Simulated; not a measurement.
# The substitutional impurity Na_B in BP (F-43m) at charge −1

Wanted: the geometry of Na_B at charge −1 in BP (F-43m), and the states that it brings. We take a cell of 54 host atoms with 1 B taken out and 1 Na put in.

Main program and level: unnamed code; plane-wave PAW DFT, r2SCAN; relaxation and single points of a defect supercell at fixed charge in a uniform background.

## (1) The structure

The cell holds 54 atoms: 26 B, 27 P and 1 Na. Its edges and angles: a = 9.623 Å, b = 9.623 Å, c = 9.623 Å, α = 60.0°, β = 60.0°, γ = 60.0°. It derives from BP (space group F-43m). Nearest the centre at fractional (0.667, 0.333, 0.667): Na47 at 0.00 Å, P22 at 1.96 Å, P40 at 1.96 Å, P24 at 1.96 Å, P28 at 1.96 Å, B41 at 3.21 Å, B35 at 3.21 Å, B29 at 3.21 Å. The cell carries charge −1.

Structure file:

```xyz
54
Lattice="0.0000 6.8046 6.8046 6.8046 0.0000 6.8046 6.8046 6.8046 0.0000" Properties=species:S:1:pos:R:3 pbc="T T T"
B     0.0000    0.0000    0.0000
P     3.4023    3.4023    3.4023
B     2.2682    2.2682    0.0000
P     5.6705    5.6705    3.4023
B     4.5364    4.5364    0.0000
P     7.9386    7.9386    3.4023
B     2.2682    0.0000    2.2682
P     5.6705    3.4023    5.6705
B     4.5364    2.2682    2.2682
P     7.9386    5.6705    5.6705
B     6.8046    4.5364    2.2682
P    10.2068    7.9386    5.6705
B     4.5364    0.0000    4.5364
P     7.9386    3.4023    7.9386
B     6.8046    2.2682    4.5364
P    10.2068    5.6705    7.9386
B     9.0727    4.5364    4.5364
P    12.4750    7.9386    7.9386
B     0.0000    2.2682    2.2682
P     3.4023    5.6705    5.6705
B     2.2682    4.5364    2.2682
P     5.6705    7.9386    5.6705
B     4.5364    6.8046    2.2682
P     7.9386   10.2068    5.6705
B     2.2682    2.2682    4.5364
P     5.6705    5.6705    7.9386
B     4.5364    4.5364    4.5364
P     7.9386    7.9386    7.9386
B     6.8046    6.8046    4.5364
P    10.2068   10.2068    7.9386
B     4.5364    2.2682    6.8046
P     7.9386    5.6705   10.2068
B     6.8046    4.5364    6.8046
P    10.2068    7.9386   10.2068
B     9.0727    6.8046    6.8046
P    12.4750   10.2068   10.2068
B     0.0000    4.5364    4.5364
P     3.4023    7.9386    7.9386
B     2.2682    6.8046    4.5364
P     5.6705   10.2068    7.9386
B     4.5364    9.0727    4.5364
P     7.9386   12.4750    7.9386
B     2.2682    4.5364    6.8046
P     5.6705    7.9386   10.2068
B     4.5364    6.8046    6.8046
P     7.9386   10.2068   10.2068
Na    6.8046    9.0727    6.8046
P    10.2068   12.4750   10.2068
B     4.5364    4.5364    9.0727
P     7.9386    7.9386   12.4750
B     6.8046    6.8046    9.0727
P    10.2068   10.2068   12.4750
B     9.0727    9.0727    9.0727
P    12.4750   12.4750   12.4750
```

The host's dielectric constants go in as inputs: 9.31 for the electrons alone, 9.42 with the ions, computed on the host (DFPT, PBEsol, on the r2SCAN cell), and a cell off the functional's own equilibrium shifts the ionic part.

The cell's shortest repeat is 9.6 Å.

Spin is on, and the cell's moment is fixed at 1 μB.

## (2) Geometry, r2SCAN

Each atom starts 0.05 Å or so off its site in a random direction: a symmetric start keeps its symmetry, and would miss off-centre moves and Jahn–Teller distortions. Forces are taken on a 2×2×2 shifted mesh. The cell holds 1 electron more than the neutral one, with a uniform background that keeps it neutral on the whole. The electron count is odd, so at least one spin is unpaired; this run locks the moment at 1 μB.

Contents of qm1_M1.relax/input.yaml:

```yaml
crystal:
  lattice:
    - [0.0, 2.26818541, 2.26818541]
    - [2.26818541, 0.0, 2.26818541]
    - [2.26818541, 2.26818541, 0.0]
  atoms:
    - { symbol: B, position: [0.0, 0.0, 0.0] }
    - { symbol: P, position: [0.75, 0.75, 0.75] }
  supercell: [3, 3, 3]
  defects: [{ substitution: { at: 46, symbol: Na } }]
total_charge: -1
basis:
  ecutwfc: 500
  xc_grid: 2
hamiltonian:
  xc: r2scan
  pseudopotentials: { kind: paw, paw: { folder: soft_1 } }
kpoints:
  mp_grid: { grid: [2, 2, 2], shift: [0.5, 0.5, 0.5] }
magnetization:
  spin_polarized: true
  initial_magnetization: 1
  spin_locking: { lock_magnetization: hard }
scf:
  occupations: { method: fixed }
  max_iter: 60
output:
  forces: true
  charged_corrections: { epsilon: 9.31, static_epsilon: 9.42 }
relax:
  f_tol: 0.02
  max_steps: 80
  random_displacement: { amplitude: 0.05, seed: 8036 }
checkpoint:
  write: "../qm1_M1.relax.run"
  compress: false
  write_wavefunctions: true
  write_every: 100000
```

Started as:

```bash
dft run input.yaml --threads 4 --pin off --max-ram 7536MiB --backend cpu --events-out ev --progress --plain --runs-dir out
```

Numbers of over 12 decimals in the logs are rounded to 6 here.

Log:

```text
[... repeated set-up lines and file paths are left out, and long positions are rounded to six places ...]
Warning: This run holds its total moment fixed (magnetization.spin_locking.lock_magnetization: hard) and mixes its density by anderson or broyden (scf.mixing.algorithm, typed or taken by auto). [...]
Engine: dft, x86_64-unknown-linux-gnu
Pseudopotentials: kind: paw
Pseudopotential: B, paw, valence charge 3, recommended cutoff 500 eV (meta_gga), soft_1/B.paw
Pseudopotential: P, paw, valence charge 5, recommended cutoff 500 eV (meta_gga), soft_1/P.paw
Pseudopotential: Na, paw, valence charge 9, recommended cutoff 500 eV (meta_gga), soft_1/Na.paw
Functional definition: r2SCAN
  parameter k0 = 0.174
  parameter k1 = 0.065
  parameter a1 = 4.9479
  exchange = r2scan_x(k0 = k0, k1 = k1, a1 = a1)
  correlation = r2scan_c
Crystal: 54 atoms, lattice volume = 630.129 Å³
Basis set: ecut = 500 eV, 16049 PW (Γ), exchange–correlation on 144×144×144 points (8 copies of the dense FFT grid, shifted against one another)
Bands: 166, of which v1, the nominal top of the filled ones, is band 112 counted from 1 (111 counted from 0)
Symmetry: 1 space group operations
k-points: 4 of 8 (time reversal used)
Non-local potential: B, projectors of the file, l = 0: 2, l = 1: 2, l = 2: 1
Non-local potential: P, projectors of the file, l = 0: 2, l = 1: 2, l = 2: 1
Non-local potential: Na, projectors of the file, l = 0: 3, l = 1: 2, l = 2: 1
PAW form: soft (Blöchl's): semilocal exchange-correlation on the pseudo side does not see the compensation charge
PAW frozen core: B, regenerated for the run's functional (the file was generated under x = pbe(κ = 0.804, μ = 0.219515), c = pbe(β = 0.066725))
PAW frozen core: P, regenerated for the run's functional (the file was generated under x = pbe(κ = 0.804, μ = 0.219515), c = pbe(β = 0.066725))
PAW frozen core: Na, regenerated for the run's functional (the file was generated under x = pbe(κ = 0.804, μ = 0.219515), c = pbe(β = 0.066725))
PAW one-centre angular grid: B, 302 points (default); XC on 223 of its mesh's 2233 points in the sphere
PAW one-centre angular grid: P, 302 points (default); XC on 160 Gauss nodes
PAW one-centre angular grid: Na, 302 points (default); XC on 317 of its mesh's 2451 points in the sphere
Initial density: superposition of atomic densities (chi_scale 0.1, normalization cell, long waves kept (reshape's long-wave potential 0.12 eV rms))
Starting moments: Σ|m| = 1 μB on 54 of 54 sites
Initial wavefunctions: pseudopotential atomic-orbital guess
Functional: x = r2scan, c = r2scan; τ floored in thin density (d = 2e-4 eV/Å³)
SCF iter   1: F=—  HF=-26069.547124 eV  |F-HF|=—  |Δ(HF+E_count)|=         —  Δρ=4.25e-2 (↑4.25e-2 ↓4.16e-2)  dr2=5.41e1  dr2_τ=1.36e0  dr2_m=1.15e-2  M=1.000 μB ∫|m|=1.001 μB  β_m=1.20  ethr=3.10e-3  ⟨swp⟩=6.4  Hψ=4913  notcnv=0  defer=402
preconditioner: auto → Resta (q_TF=auto, 2.295 Å⁻¹)  ε∞=4.5  [insulator: Δε(μ)=0.027 eV  Ē_g=11.619 eV  n_scr=136 (ndim 8)  ℏωp=21.7 eV  f_vac=0.000  ε∞_Penn≈4.5]
spin=Collinear: Resta preconditioning applied to the charge; magnetization (m = ρ↑ − ρ↓) channel mixes plain (no charge-response kernel on spin).
SCF iter   2: F=—  HF=-26062.808588 eV  |F-HF|=—  |Δ(HF+E_count)|=    6.74e0  Δρ=2.92e-2 (↑2.92e-2 ↓2.91e-2)  dr2=2.38e1  dr2_τ=4.76e-2  dr2_m=6.80e-3  M=1.000 μB ∫|m|=1.079 μB  β_m=1.20  ethr=3.10e-3  ⟨swp⟩=3.0  Hψ=2076  notcnv=0  defer=412  κ⁻¹=1.0e0(r=1)
SCF iter   3: F=—  HF=-26059.230885 eV  |F-HF|=—  |Δ(HF+E_count)|=    3.58e0  Δρ=1.05e-2 (↑1.04e-2 ↓1.05e-2)  dr2=2.55e0  dr2_τ=1.01e-2  dr2_m=4.97e-3  M=1.000 μB ∫|m|=1.151 μB  β_m=1.20  ethr=3.10e-3  ⟨swp⟩=4.0  Hψ=2011  notcnv=0  defer=406  κ⁻¹=5.3e-2(r=2)
SCF iter   4: F=—  HF=-26059.158685 eV  |F-HF|=—  |Δ(HF+E_count)|=   7.22e-2  Δρ=5.60e-3 (↑5.54e-3 ↓5.60e-3)  dr2=8.15e-1  dr2_τ=2.69e-3  dr2_m=7.50e-4  M=1.000 μB ∫|m|=1.105 μB  β_m=1.20  ethr=1.14e-3  ⟨swp⟩=2.2  Hψ=1588  notcnv=0  defer=415  κ⁻¹=8.0e-3(r=3)
SCF iter   5: F=—  HF=-26059.119837 eV  |F-HF|=—  |Δ(HF+E_count)|=   3.88e-2  Δρ=1.29e-3 (↑1.29e-3 ↓1.29e-3)  dr2=4.91e-2  dr2_τ=5.41e-4  dr2_m=1.16e-3  M=1.000 μB ∫|m|=1.076 μB  β_m=1.20  ethr=3.66e-4  ⟨swp⟩=3.5  Hψ=2070  notcnv=0  defer=420  κ⁻¹=8.9e-4(r=4)
SCF iter   6: F=—  HF=-26059.129282 eV  |F-HF|=—  |Δ(HF+E_count)|=   9.45e-3  Δρ=1.02e-3 (↑8.69e-4 ↓1.02e-3)  dr2=1.92e-2  dr2_τ=1.87e-4  dr2_m=6.60e-4  M=1.000 μB ∫|m|=1.086 μB  β_m=1.20  ethr=2.20e-5  ⟨swp⟩=3.2  Hψ=1982  notcnv=0  defer=420  κ⁻¹=3.2e-4(r=5)
SCF iter   7: F=—  HF=-26059.132012 eV  |F-HF|=—  |Δ(HF+E_count)|=   2.73e-3  Δρ=7.61e-4 (↑6.10e-4 ↓7.61e-4)  dr2=1.28e-2  dr2_τ=1.18e-4  dr2_m=2.10e-4  M=1.000 μB ∫|m|=1.085 μB  β_m=1.20  ethr=8.60e-6  ⟨swp⟩=2.9  Hψ=1618  notcnv=0  defer=420  κ⁻¹=6.5e-5(r=6)
SCF iter   8: F=—  HF=-26059.132926 eV  |F-HF|=—  |Δ(HF+E_count)|=   9.14e-4  Δρ=3.82e-4 (↑3.82e-4 ↓3.72e-4)  dr2=2.06e-3  dr2_τ=4.09e-5  dr2_m=8.48e-5  M=1.000 μB ∫|m|=1.084 μB  β_m=1.20  ethr=5.74e-6  ⟨swp⟩=3.0  Hψ=1885  notcnv=0  defer=420  κ⁻¹=2.3e-5(r=7)
SCF iter   9: F=—  HF=-26059.133765 eV  |F-HF|=—  |Δ(HF+E_count)|=   8.39e-4  Δρ=2.66e-4 (↑2.08e-4 ↓2.66e-4)  dr2=1.06e-3  dr2_τ=1.43e-5  dr2_m=6.76e-5  M=1.000 μB ∫|m|=1.088 μB  β_m=1.20  ethr=9.22e-7  ⟨swp⟩=2.1  Hψ=2097  notcnv=0  defer=420  κ⁻¹=9.9e-6(r=8)
SCF iter  10: F=—  HF=-26059.134074 eV  |F-HF|=—  |Δ(HF+E_count)|=   3.09e-4  Δρ=1.50e-4 (↑1.22e-4 ↓1.50e-4)  dr2=3.70e-4  dr2_τ=5.48e-6  dr2_m=1.24e-5  M=1.000 μB ∫|m|=1.087 μB  β_m=1.20  ethr=4.77e-7  ⟨swp⟩=2.5  Hψ=1751  notcnv=0  defer=420  κ⁻¹=5.2e-6(r=8)
SCF iter  11: F=—  HF=-26059.134158 eV  |F-HF|=—  |Δ(HF+E_count)|=   8.43e-5  Δρ=6.63e-5 (↑4.22e-5 ↓6.63e-5)  dr2=6.87e-5  dr2_τ=6.18e-7  dr2_m=5.49e-6  M=1.000 μB ∫|m|=1.086 μB  β_m=1.20  ethr=1.66e-7  ⟨swp⟩=2.9  Hψ=1865  notcnv=0  defer=420  κ⁻¹=1.4e-5(r=8)
SCF iter  12: F=—  HF=-26059.134170 eV  |F-HF|=—  |Δ(HF+E_count)|=   1.24e-5  Δρ=5.21e-5 (↑2.06e-5 ↓5.21e-5)  dr2=4.74e-5  dr2_τ=3.14e-7  dr2_m=4.34e-6  M=1.000 μB ∫|m|=1.086 μB  β_m=1.20  ethr=3.08e-8  ⟨swp⟩=3.0  Hψ=1651  notcnv=0  defer=420  κ⁻¹=9.1e-6(r=8)
SCF iter  13: F=—  HF=-26059.134174 eV  |F-HF|=—  |Δ(HF+E_count)|=   3.69e-6  Δρ=1.77e-5 (↑8.09e-6 ↓1.77e-5)  dr2=5.08e-6  dr2_τ=4.78e-8  dr2_m=5.91e-7  M=1.000 μB ∫|m|=1.086 μB  β_m=1.20  ethr=4.48e-9  ⟨swp⟩=3.1  Hψ=4460  notcnv=0  κ⁻¹=2.6e-5(r=8)
SCF iter  14: F=—  HF=-26059.134175 eV  |F-HF|=—  |Δ(HF+E_count)|=   7.18e-7  Δρ=8.53e-6 (↑5.04e-6 ↓8.53e-6)  dr2=1.44e-6  dr2_τ=1.48e-8  dr2_m=9.20e-8  M=1.000 μB ∫|m|=1.086 μB  β_m=1.20  ethr=2.28e-9  ⟨swp⟩=4.5  Hψ=3375  notcnv=0  κ⁻¹=1.9e-5(r=8)
[...]
SCF iter   4: F=—  HF=-26065.961402 eV  |F-HF|=—  |Δ(HF+E_count)|=   2.15e-4  Δρ=2.29e-5 (↑2.29e-5 ↓2.28e-5)  dr2=1.01e-5  dr2_τ=9.45e-8  dr2_m=3.50e-8  M=1.000 μB ∫|m|=1.095 μB  β_m=1.20  ethr=1.93e-8  ⟨swp⟩=2.2  Hψ=1843  notcnv=0  defer=409  κ⁻¹=7.8e-3(r=3)
SCF iter   5: F=—  HF=-26065.961403 eV  |F-HF|=—  |Δ(HF+E_count)|=   1.35e-6  Δρ=6.16e-6 (↑6.16e-6 ↓6.15e-6)  dr2=8.37e-7  dr2_τ=9.04e-9  dr2_m=4.76e-8  M=1.000 μB ∫|m|=1.095 μB  β_m=1.20  ethr=4.52e-9  ⟨swp⟩=2.8  Hψ=1851  notcnv=0  defer=409  κ⁻¹=5.2e-4(r=4)
SCF iter   6: F=—  HF=-26065.961403 eV  |F-HF|=—  |Δ(HF+E_count)|=   1.72e-7  Δρ=4.20e-6 (↑3.76e-6 ↓4.20e-6)  dr2=3.68e-7  dr2_τ=3.39e-9  dr2_m=6.03e-9  M=1.000 μB ∫|m|=1.095 μB  β_m=1.20  ethr=3.75e-10  ⟨swp⟩=3.0  Hψ=1746  notcnv=0  defer=409  κ⁻¹=3.0e-4(r=5)
SCF iter   7: F=—  HF=-26065.961403 eV  |F-HF|=—  |Δ(HF+E_count)|=   7.27e-8  Δρ=2.27e-6 (↑1.76e-6 ↓2.27e-6)  dr2=7.64e-8  dr2_τ=1.11e-9  dr2_m=5.60e-9  M=1.000 μB ∫|m|=1.095 μB  β_m=1.20  ethr=4.48e-11  ⟨swp⟩=3.0  Hψ=4288  notcnv=0  κ⁻¹=6.0e-5(r=6)
SCF iter   8: F=—  HF=-26065.961403 eV  |F-HF|=—  |Δ(HF+E_count)|=   5.00e-8  Δρ=1.05e-6 (↑8.54e-7 ↓1.05e-6)  dr2=2.13e-8  dr2_τ=3.14e-10  dr2_m=1.21e-9  M=1.000 μB ∫|m|=1.095 μB  β_m=1.20  ethr=3.43e-11  ⟨swp⟩=5.0  Hψ=3456  notcnv=0  κ⁻¹=1.7e-5(r=7)
SCF iter   9: F=-26065.961403 eV  HF=-26065.961403 eV  |F-HF|=1.22e-9  |Δ(HF+E_count)|=   6.70e-9  Δρ=4.32e-7 (↑4.32e-7 ↓4.25e-7)  dr2=3.68e-9  dr2_τ=5.18e-11  dr2_m=6.37e-11  M=1.000 μB ∫|m|=1.095 μB  ethr=9.54e-12  ⟨swp⟩=4.5  Hψ=3176  notcnv=0
SCF 14 converged in 9 iterations: F = -26065.961403 eV  dr2 = 3.68e-9
relax step  14: F+E_penalty+E_count = -26065.96140329 eV  Δ(F+E_penalty+E_count) = -1.585e-4 eV  max|allowed force component| = 1.169e-2 eV/Å  Δτ_max = 0.0108 Å  (9 SCF iters, accepted)
NSCF: frozen V_eff on 4 k-points
the band table was solved once a step of the walk had ended and its energy, with any forces and stress, was formed, with the checks that follow a solve (7902 applications of the Hamiltonian). They found nothing against the state; [...]
iter 1 solved again at ethr=1.65e-12 eV; its pass at ethr=3.10e-3 eV (dr2=3.67e-9 eV) is discarded
SCF iter   1: F=—  HF=-26065.961403 eV  |F-HF|=—  |Δ(HF+E_count)|=         —  Δρ=4.32e-7 (↑4.32e-7 ↓4.25e-7)  dr2=3.68e-9  dr2_τ=5.17e-11  dr2_m=6.33e-11  M=1.000 μB ∫|m|=1.095 μB  β_m=1.20  ethr=1.65e-12  ⟨swp⟩=2.4  Hψ=4540  notcnv=0
SCF iter   2: F=-26065.961403 eV  HF=-26065.961403 eV  |F-HF|=8.44e-10  |Δ(HF+E_count)|=  9.93e-10  Δρ=3.19e-7 (↑3.13e-7 ↓3.19e-7)  dr2=2.03e-9  dr2_τ=2.48e-11  dr2_m=6.76e-12  M=1.000 μB ∫|m|=1.095 μB  ethr=1.65e-12  ⟨swp⟩=3.0  Hψ=2279  notcnv=0
SCF 15 converged in 2 iterations: F = -26065.961403 eV  dr2 = 2.03e-9
NSCF: frozen V_eff on 4 k-points
the band table was solved once a step of the walk had ended and its energy, with any forces and stress, was formed, with the checks that follow a solve (4928 applications of the Hamiltonian). They found nothing against the state; [...]
SCF converged after 2 iterations
Stability not checked: this state was not tested for a lower state beside it, because the mixer in use, unlike msr1, does not test its closes by its own steps (another_mixer; see scf.mixing.algorithm and scf.lower_state_search)
Magnetization: 1.0000 μB (112.0000 up, 111.0000 down)
Absolute magnetization: 1.0973 μB (∫|ρ↑−ρ↓|, with the PAW one-centre terms)
Spin contamination: 0.0053 ħ² per cell (⟨S²⟩ above its minimum at these occupations)
Per-site moments (μB) at R_I (Å): [(-0.000678645, 0.809747), (0.018840, 0.800923), (9.15967463434419e-5, 0.809454), [... 51 left out ...]
Free energy (F): -26065.961403 eV
Harris-Foulkes:  -26065.961403 eV  (|F-HF|=8.44e-10)
Internal energy: -26065.961403 eV  (E = F + TS)
E sigma→0 (E₀):  -26065.961403 eV
Fermi energy:    9.897841 (↑ 9.884610, ↓ 9.897841) eV
--- Per-component energies (eV) ---
  E_band       = 354.782577
  E_kinetic    = 3362.880921
  E_local      = -3108.879222  (includes V_loc(G=0)·N_el)
  E_nonlocal   = 1330.014089
  E_hartree    = 999.789767
  E_xc         = -2761.190822
  E_vxc        = -2978.521470  (∫ρ·V_xc dr)
  E_paw        = -17652.477063  (= ΣΔE_a)
  E_vpaw       = -387.466339  (= ΣTr[D̂ρ^β])
  E_aug_tail   = -0.000034  (compensation charges beyond the density's cutoff)
  E_vtau       = 137.175096  (kinetic-family band-sum trace: ∫τ·v_τ [+ j·A + Jᵃ·Aᵃ] dr)
  E_ewald      = -8233.140535
  E_core_change = -2.958506  (= ΣΔE_core)
  E_smearing   = -0.000000  (= −TS)
  E_closure    = -0.000000  (closes the sum)
  E_deformation_potential = -16.394422  (in the stress; not in F)
  Σ components = -26065.961403   (vs F -26065.961403, Δ=0.00e0)
--- Forces (eV/Å), atoms counted from 1 ---
  atom   1  B      0.00008250    -0.00200669     0.00013590
  atom   2  P      0.00106302    -0.00062019     0.00030674
  [... 19 atoms left out ...]
  atom  22  P     -0.00275454    -0.00177960    -0.00285730
  [... 1 atom left out ...]
  atom  24  P      0.00762094    -0.00796651     0.00205345
  atom  25  B      0.00200846     0.00572041    -0.00117327
  [... 2 atoms left out ...]
  atom  28  P      0.00007989    -0.00662716    -0.00060314
  atom  29  B      0.00145619    -0.00075598     0.00096760
  [... 5 atoms left out ...]
  atom  35  B      0.00040844     0.00075690     0.00822292
  [... 4 atoms left out ...]
  atom  40  P      0.00168160    -0.00651727     0.00769001
  atom  41  B      0.00416822     0.00491042     0.00452537
  [... 3 atoms left out ...]
  atom  45  B      0.00135890     0.00092310     0.00113212
  [... 1 atom left out ...]
  atom  47  Na     0.00686814    -0.00116291     0.00337263
  [... 7 atoms left out ...]
  max |Σ_I F_I| component: 6.17e-3 eV/Å
--- Charged-cell corrections in eV (Makov–Payne, q = -1.000 e, ε = 9.420) ---
  F (periodic)     = -26065.961403  (uncorrected; the corrections below are reported, never added to it)
  E_corr1          = +0.257494  (monopole, q²α_M/2εL)
  F Makov-Payne    = -26065.703909  (F + E_corr1; no measured alignment; for a localised charge, not one spread in a band: unchecked)
  no potential alignment in this run, which stands beside a crystal: run the host's input off dft write-host-input, and read the two finished runs by dft place-levels (neither reads a slab, a wire or a sheet, whose cell leaves a vacuum)
--- Band table (eV; the first three rows and the last of 8) ---
  k-point 0 ↑: bands = ["-44.1313", "-14.6993", "-14.6395", "-14.5831", [... 158 left out ...] "15.8146", "15.8956", "15.9004", "16.5501"]
  k-point 1 ↑: bands = ["-44.1313", "-14.6993", "-14.6395", "-14.5831", [... 158 left out ...] "15.6991", "15.7672", "15.8377", "15.8633"]
  [... further k-points left out ...]
--- Relaxed structure (14 steps of the walk, 13 accepted, 0 SCFs on fresh bases) ---
  F+E_penalty+E_count = -26065.96140329 eV   max|allowed force component| = 1.169e-2 eV/Å
  atoms:
    - { symbol: B, position: [0.000892, -0.003386, 0.000420] }
    - { symbol: P, position: [0.250124, 0.247554, 0.249590] }
    [... 19 atoms left out ...]
    - { symbol: P, position: [0.581404, 0.245946, 0.580937] }
    [... 1 atom left out ...]
    - { symbol: P, position: [0.575875, 0.233374, 0.946714] }
    - { symbol: B, position: [0.333011, 0.328907, 0.002478] }
    [... 2 atoms left out ...]
    - { symbol: P, position: [0.544641, 0.693984, 0.544251] }
    - { symbol: B, position: [0.335368, 0.328721, 0.665438] }
    [... 5 atoms left out ...]
    - { symbol: B, position: [0.325782, 0.665752, 0.669820] }
    [... 4 atoms left out ...]
    - { symbol: P, position: [0.947565, 0.233197, 0.575310] }
    - { symbol: B, position: [0.666864, 0.001056, 0.666404] }
    [... 3 atoms left out ...]
    - { symbol: B, position: [0.665885, 0.328721, 0.334887] }
    [... 1 atom left out ...]
    - { symbol: Na, position: [0.655018, 0.405608, 0.653928] }
    [... 7 atoms left out ...]
```

Wall time 6.5 min (4 threads of Intel Xeon 6975P-C (Granite Rapids), shared host); peak memory 3.7 GiB; 25 min of CPU time.

Relaxation path:

| step | energy less that of the first step (eV) | largest force component (eV/Å) |
| --- | --- | --- |
| 1 | 0.0000 | 6.0265 |
| 2 | -4.9185 | 2.6488 |
| 3 | -6.4129 | 0.5824 |
| 4 | -6.5567 | 0.4106 |
| 5 | -6.6339 | 0.5183 |
| 6 | -6.7202 | 0.3949 |
| 7 | -6.7415 | 0.2082 |
| 8 | -6.7791 | 0.3147 |
| 9 | -6.8074 | 0.4018 |
| 10 | -6.8216 | 0.0820 |
| 11 | -6.8213 | 0.1313 |
| 12 | -6.8266 | 0.0212 |
| 13 | -6.8271 | 0.0221 |
| 14 | -6.8272 | 0.0117 |

Relaxation step 11 was tried and not accepted.

The atoms that moved most (Å, from the sites as typed, ahead of the random displacement, the mean shift of all atoms taken out):

| atom | dx | dy | dz | length |
| --- | --- | --- | --- | --- |
| P28 | 0.488 | -0.529 | 0.488 | 0.870 |
| Na47 | 0.407 | -0.166 | 0.411 | 0.601 |
| P40 | -0.167 | 0.156 | 0.094 | 0.248 |
| P24 | 0.093 | 0.154 | -0.166 | 0.245 |
| B35 | 0.017 | -0.030 | -0.059 | 0.068 |
| B51 | -0.059 | -0.030 | 0.017 | 0.068 |
| P22 | -0.042 | -0.029 | -0.043 | 0.067 |
| P34 | 0.031 | 0.033 | 0.031 | 0.055 |

The largest force component ends at 0.0117 eV/Å, within the tolerance of 0.02 eV/Å. The energy fell by 6.83 eV, counted from the randomly displaced start.

Neighbours of Na47 at the end:

| atom | distance (Å) |
| --- | --- |
| P28 | 2.278 |
| P40 | 2.389 |
| P24 | 2.390 |
| P22 | 2.454 |
| B53 | 2.689 |
| B51 | 2.877 |
| B35 | 2.880 |
| B11 | 3.114 |
| B43 | 3.117 |

[end of part 1 of 2]

[Logs are printed without paths, hosts, clocks, repeated set-up lines and the standing remarks that a program may print on its own settings, such as how far it seeks lower states.]

[Hosts, paths, dates, database ids (printed as entryN), source tags and the programs' standing remarks are cut or masked in the printed files.]

[A defect's name tells the site on which it was built; relaxed atoms can leave that site.]

[For some hosts the program warned that the k-mesh of the response run may be too coarse for force constants and the static dielectric constant; such warnings are not shown here.]
